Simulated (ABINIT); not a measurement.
# KF (Pm-3m): G0W0 in ABINIT against the plane-wave cutoff

How does the gap of KF (Pm-3m) converge in the plane-wave cutoff?

Main program and level: ABINIT 10.8.3; LDA and many-body steps on it, plane waves.

Report form: the programs' logs are mostly left out.

## (1) Starting point

It takes space group Pm-3m (No. 221, cubic). The conventional cell has a = 3.259 Å, b = 3.259 Å, c = 3.259 Å, α = 90.00°, β = 90.00°, γ = 90.00°. K has 8 F at 2.82 Å nearest. Nearest to F lie 8 K at 2.82 Å. Farther neighbours and most contacts between anions are not listed.

The cell and positions are those that the Materials Project relaxed with its own functionals (PBE, PBE+U or r2SCAN), kept fixed. This is not the form that KF usually takes at ambient conditions.

## (2) Empty states on the mesh, 4×4×4 mesh, 94 bands

This step: ABINIT 10.8.3; DFT, LDA, plane waves, norm-conserving pseudopotentials.

The sums over transitions need many empty states on a uniform mesh; this step solves for them.

run.abi reads:

```
acell 3*1.0 Angstrom
rprim 
  3.258955000000 0.000000000000 0.000000000000
  0.000000000000 3.258955000000 0.000000000000
  0.000000000000 0.000000000000 3.258955000000
ntypat 2
znucl 19 9
natom 2
typat 1 2
xred 
  0.000000000000 0.000000000000 0.000000000000
  0.500000000000 0.500000000000 0.500000000000
pp_dirpath "pseudos"
pseudos "K.upf, F.upf"
ecut 36
ngkpt 4 4 4
nshiftk 1
shiftk 0 0 0
kptopt 1
chksymbreak 0
irdden 1
istwfk *1
nband 94
prtvol 0
optdriver 6
gwr_task "HDIAGO"
paral_kgb 0
occopt 1
indata_prefix "in"
outdata_prefix "out"
tmpdata_prefix "tmp"
```

Launch:

```
$ OMP_NUM_THREADS=1 mpirun -n 4 abinit run.abi > log
```

Elapsed: 27 s, on 4 MPI ranks of Arm Neoverse V2, shared host; peak memory 1.5 GiB; 1.8 min of CPU time.

Numbers from this step:

```yaml
gap: 5.937 eV
k_of_the_valence_top: 0.5, 0.5, 0
k_of_the_conduction_bottom: 0, 0, 0
least_direct_gap: 5.987 eV
k_points_computed: 10
lowest_point_of_the_top_converged_band_above_the_valence_top: 89.5239 eV
```

On this mesh the gap is 5.937 eV.

The density comes from a self-consistent run that is not shown.

## (3) Empty states on the mesh, 4×4×4 mesh, 31 bands

Changes to run.abi since step 2:

```diff
@@ -14,3 +14,3 @@
 pseudos "K.upf, F.upf"
-ecut 36
+ecut 22
 ngkpt 4 4 4
@@ -20,10 +20,10 @@
 chksymbreak 0
+iscf -2
 irdden 1
 istwfk *1
-nband 94
+nband 31
+nbdbuf 4
+tolwfr 1e-09
+nstep 60
 prtvol 0
-optdriver 6
-gwr_task "HDIAGO"
-paral_kgb 0
-occopt 1
 indata_prefix "in"
```

Elapsed: 2.9 s, on 4 MPI ranks; peak memory 0.07 GiB; 11 s of CPU time.

Numbers from this step:

- gap: 5.886 eV
- k of the valence top: 0.5, 0.5, 0
- k of the conduction bottom: 0, 0, 0
- least direct gap: 6.022 eV
- k points computed: 10
- lowest point of the top converged band, above the valence top: 32.86 eV

On this mesh the gap is 5.886 eV.

## (4) Empty states on the mesh, 4×4×4 mesh, 31 bands

Changes to run.abi since step 3:

```diff
@@ -14,3 +14,3 @@
 pseudos "K.upf, F.upf"
-ecut 22
+ecut 29
 ngkpt 4 4 4
```

Run time: 3.2 s. Hardware: 4 MPI ranks; peak memory 0.24 GiB; 13 s of CPU time.

This step gave:

```
gap                                                           : 5.941 eV
k of the valence top                                          : 0.5, 0.5, 0
k of the conduction bottom                                    : 0, 0, 0
least direct gap                                              : 5.989 eV
k points computed                                             : 10
lowest point of the top converged band, above the valence top : 32.66 eV
```

On this mesh the gap is 5.941 eV.

## (5) Empty states on the mesh, 4×4×4 mesh, 31 bands

Changes to run.abi since step 4:

```diff
@@ -14,3 +14,3 @@
 pseudos "K.upf, F.upf"
-ecut 29
+ecut 45
 ngkpt 4 4 4
```

Wall time 5 s (4 MPI ranks); peak memory 0.26 GiB.

This step gave:

```yaml
gap: 5.936 eV
k_of_the_valence_top: 0.5, 0.5, 0
k_of_the_conduction_bottom: 0, 0, 0
least_direct_gap: 5.986 eV
k_points_computed: 10
lowest_point_of_the_top_converged_band_above_the_valence_top: 32.62 eV
```

On this mesh the gap is 5.936 eV.

## (6) Screening, 4×4×4 mesh, 27 bands, screening to 106.1 eV

The RPA dielectric matrix is built and inverted for each q.

This step: RPA screening on LDA, plane waves, norm-conserving pseudopotentials.

Changes to run.abi since step 5:

```diff
@@ -14,3 +14,3 @@
 pseudos "K.upf, F.upf"
-ecut 45
+ecut 22
 ngkpt 4 4 4
@@ -20,10 +20,11 @@
 chksymbreak 0
-iscf -2
-irdden 1
 istwfk *1
-nband 31
-nbdbuf 4
-tolwfr 1e-09
-nstep 60
-prtvol 0
+occopt 1
+irdwfk 1
+optdriver 3
+nband 27
+ecuteps 3.9
+inclvkb 2
+awtr 1
+symchi 1
 indata_prefix "in"
```

Elapsed: 2.8 s, on 4 MPI ranks; peak memory 0.08 GiB; 11 s of CPU time.

Numbers from this step:

| Property | Result |
| --- | --- |
| ε∞ with local fields, on this mesh, along the program's q direction | 2.094 |
| the same without local fields | 2.288 |
| plasma frequency | 25.25 eV |
| plane waves in the screening matrix | 81 |

Local fields lower ε∞ by 8 %. On a Γ-centred mesh this coarse the value itself is usually too large, while a short band sum pulls it down.

## (7) 22 Ha

This step: G0W0 on LDA, plane waves, norm-conserving pseudopotentials.

Changes to run.abi since step 6:

```diff
@@ -23,8 +23,17 @@
 irdwfk 1
-optdriver 3
+optdriver 4
 nband 27
+gwcalctyp 0
+ecutsigx 22
+symsigma 1
+nkptgw 2
+kptgw 
+  0.5000000000 0.5000000000 0.0000000000
+  0.0000000000 0.0000000000 0.0000000000
+bdgw 
+  6 10
+  6 11
 ecuteps 3.9
-inclvkb 2
-awtr 1
-symchi 1
+irdscr 1
+ppmodel 1
 indata_prefix "in"
```

The job ended after 2.1 s (4 MPI ranks; peak memory 0.09 GiB; 8.2 s of CPU time).

Numbers from this step:

```
G0W0 gap on the points computed              : 10.01 eV
starting gap on the mesh                     : 5.886 eV
k of the valence top                         : 0.5, 0.5, 0
k of the conduction bottom                   : 0, 0, 0
Z at the valence top                         : 0.808
Z at the conduction bottom                   : 0.891
least direct G0W0 gap on the computed points : 10.13 eV
```

## (8) Screening, 4×4×4 mesh, 27 bands, screening to 106.1 eV

This step: RPA screening on LDA, plane waves, norm-conserving pseudopotentials.

Changes to run.abi since step 7:

```diff
@@ -14,3 +14,3 @@
 pseudos "K.upf, F.upf"
-ecut 22
+ecut 29
 ngkpt 4 4 4
@@ -23,17 +23,8 @@
 irdwfk 1
-optdriver 4
+optdriver 3
 nband 27
-gwcalctyp 0
-ecutsigx 22
-symsigma 1
-nkptgw 2
-kptgw 
-  0.5000000000 0.5000000000 0.0000000000
-  0.0000000000 0.0000000000 0.0000000000
-bdgw 
-  6 10
-  6 11
 ecuteps 3.9
-irdscr 1
-ppmodel 1
+inclvkb 2
+awtr 1
+symchi 1
 indata_prefix "in"
```

The job ended after 2.6 s (4 MPI ranks; peak memory 0.09 GiB; 10 s of CPU time).

This step gave:

```yaml
eps_infinity_with_local_fields_on_this_mesh_along_the_program_s_q_direction: 2.084
the_same_without_local_fields: 2.276
plasma_frequency: 25.25 eV
plane_waves_in_the_screening_matrix: 81
```

## (9) 29 Ha

The self-energy is evaluated for the states that the input lists, and the levels follow from it, in one-shot runs by the linearised quasiparticle equation.

This step: G0W0 on LDA, plane waves, norm-conserving pseudopotentials.

Changes to run.abi since step 8:

```diff
@@ -23,8 +23,17 @@
 irdwfk 1
-optdriver 3
+optdriver 4
 nband 27
+gwcalctyp 0
+ecutsigx 29
+symsigma 1
+nkptgw 2
+kptgw 
+  0.5000000000 0.5000000000 0.0000000000
+  0.0000000000 0.0000000000 0.0000000000
+bdgw 
+  6 10
+  6 11
 ecuteps 3.9
-inclvkb 2
-awtr 1
-symchi 1
+irdscr 1
+ppmodel 1
 indata_prefix "in"
```

It took 2.2 s on 4 MPI ranks; peak memory 0.1 GiB.

This step gave:

```yaml
g0w0_gap_on_the_points_computed: 10.08 eV
starting_gap_on_the_mesh: 5.941 eV
k_of_the_valence_top: 0.5, 0.5, 0
k_of_the_conduction_bottom: 0, 0, 0
z_at_the_valence_top: 0.806
z_at_the_conduction_bottom: 0.891
least_direct_g0w0_gap_on_the_computed_points: 10.14 eV
```

The gap on the mesh goes from 5.94 eV to 10.08 eV, a correction of +4.14 eV.

## (10) Screening, 4×4×4 mesh, 27 bands, screening to 106.1 eV

This step: RPA screening on LDA, plane waves, norm-conserving pseudopotentials.

Changes to run.abi since step 9:

```diff
@@ -14,3 +14,3 @@
 pseudos "K.upf, F.upf"
-ecut 29
+ecut 36
 ngkpt 4 4 4
@@ -23,17 +23,8 @@
 irdwfk 1
-optdriver 4
+optdriver 3
 nband 27
-gwcalctyp 0
-ecutsigx 29
-symsigma 1
-nkptgw 2
-kptgw 
-  0.5000000000 0.5000000000 0.0000000000
-  0.0000000000 0.0000000000 0.0000000000
-bdgw 
-  6 10
-  6 11
 ecuteps 3.9
-irdscr 1
-ppmodel 1
+inclvkb 2
+awtr 1
+symchi 1
 indata_prefix "in"
```

The job ended after 4 s (4 MPI ranks; peak memory 0.43 GiB).

This step gave:

- ε∞ with local fields, on this mesh, along the program's q direction: 2.084
- the same without local fields: 2.276
- plasma frequency: 25.25 eV
- plane waves in the screening matrix: 81

## (11) 36 Ha

This step: G0W0 on LDA, plane waves, norm-conserving pseudopotentials.

Changes to run.abi since step 10:

```diff
@@ -23,8 +23,17 @@
 irdwfk 1
-optdriver 3
+optdriver 4
 nband 27
+gwcalctyp 0
+ecutsigx 36
+symsigma 1
+nkptgw 2
+kptgw 
+  0.5000000000 0.5000000000 0.0000000000
+  0.0000000000 0.0000000000 0.0000000000
+bdgw 
+  6 10
+  6 11
 ecuteps 3.9
-inclvkb 2
-awtr 1
-symchi 1
+irdscr 1
+ppmodel 1
 indata_prefix "in"
```

It took 2.5 s on 4 MPI ranks; peak memory 0.13 GiB.

This step gave:

```yaml
g0w0_gap_on_the_points_computed: 10.09 eV
starting_gap_on_the_mesh: 5.937 eV
k_of_the_valence_top: 0.5, 0.5, 0
k_of_the_conduction_bottom: 0, 0, 0
least_direct_g0w0_gap_on_the_computed_points: 10.15 eV
```

Against the run before, the gap moves by +0.008 eV.

## (12) Screening, 4×4×4 mesh, 27 bands, screening to 106.1 eV

This step: RPA screening on LDA, plane waves, norm-conserving pseudopotentials.

Changes to run.abi since step 11:

```diff
@@ -14,3 +14,3 @@
 pseudos "K.upf, F.upf"
-ecut 36
+ecut 45
 ngkpt 4 4 4
@@ -23,17 +23,8 @@
 irdwfk 1
-optdriver 4
+optdriver 3
 nband 27
-gwcalctyp 0
-ecutsigx 36
-symsigma 1
-nkptgw 2
-kptgw 
-  0.5000000000 0.5000000000 0.0000000000
-  0.0000000000 0.0000000000 0.0000000000
-bdgw 
-  6 10
-  6 11
 ecuteps 3.9
-irdscr 1
-ppmodel 1
+inclvkb 2
+awtr 1
+symchi 1
 indata_prefix "in"
```

Run time: 4.1 s. Hardware: 4 MPI ranks; peak memory 0.46 GiB; 16 s of CPU time.

This step gave:

| Property | Result |
| --- | --- |
| ε∞ with local fields, on this mesh, along the program's q direction | 2.084 |
| the same without local fields | 2.276 |
| plasma frequency | 25.25 eV |
| plane waves in the screening matrix | 81 |

## (13) 45 Ha

This step: G0W0 on LDA, plane waves, norm-conserving pseudopotentials.

Changes to run.abi since step 12:

```diff
@@ -23,8 +23,17 @@
 irdwfk 1
-optdriver 3
+optdriver 4
 nband 27
+gwcalctyp 0
+ecutsigx 45
+symsigma 1
+nkptgw 2
+kptgw 
+  0.5000000000 0.5000000000 0.0000000000
+  0.0000000000 0.0000000000 0.0000000000
+bdgw 
+  6 10
+  6 11
 ecuteps 3.9
-inclvkb 2
-awtr 1
-symchi 1
+irdscr 1
+ppmodel 1
 indata_prefix "in"
```

Run time: 2.6 s. Hardware: 4 MPI ranks; peak memory 0.16 GiB.

Numbers from this step:

```
G0W0 gap on the points computed              : 10.10 eV
starting gap on the mesh                     : 5.936 eV
k of the valence top                         : 0.5, 0.5, 0
k of the conduction bottom                   : 0, 0, 0
least direct G0W0 gap on the computed points : 10.15 eV
```

Against the run before, the gap moves by +0.005 eV.

## (14) Side by side

Times are wall times on 4 MPI ranks of Arm Neoverse V2, shared host, good to a factor of about two. A run's time includes the screening step that it read.

```csv
run,mesh,bands,screening cutoff (eV),DFT gap (eV),gap on the mesh (eV),direct (eV),ε∞ used,time
22 Ha,4×4×4,27,106.1,5.886,10.014,10.126,2.09,4.9 s
29 Ha,4×4×4,27,106.1,5.941,10.084,10.141,2.08,4.8 s
36 Ha,4×4×4,27,106.1,5.937,10.092,10.151,2.08,6.5 s
45 Ha,4×4×4,27,106.1,5.936,10.097,10.155,2.08,6.8 s
```

## (15) Summary of results

| Quantity | Value |
| --- | --- |
| 22 Ha | 10.014 eV |
| 29 Ha | 10.084 eV |
| 36 Ha | 10.092 eV |
| 45 Ha | 10.097 eV |
| known limits | not at the basis limit; coarse k mesh |

The setting moved: plane-wave cutoff. From 22 Ha to 45 Ha the gap moves by +0.08 eV. It holds to 0.03 eV from 29 Ha on. Bands and screening cutoff are coupled, so a series along one setting does not show full convergence. Bands and cutoff are finite, so the gap is not at the basis limit. The miss can reach some tenths of an eV and take either sign; the mesh is an error of its own. In the G0W0 runs levels were corrected at 2 k points alone, so a gap called «on the mesh» is the least over those, and an edge elsewhere would be missed. The 4×4×4 mesh is coarse for this cell, which bears on the long-range parts of exchange and screening.

[Paths, hosts, dates, memory and timing lines, banners, echoed tables and standing remarks are left out of the program output.]

[Logs are printed without paths, hosts, clocks, repeated set-up lines and the standing remarks that a program may print on its own settings, such as how far it seeks lower states.]

[Runs of the session that timed out or met a known fault of the program may be left out.]

[Hosts, paths, dates, database ids (printed as entryN), source tags and the programs' standing remarks are cut or masked in the printed files.]

[G0W0 gaps are taken among the corrected bands and points alone; a level outside them can change the order at an edge.]

[Where the unnamed code stands beside ABINIT at settings called matched, ABINIT's density can come from a denser mesh and the files from another edition; pairs whose starting gaps differed by over 0.03 eV were left out, so agreement reads better than it is.]
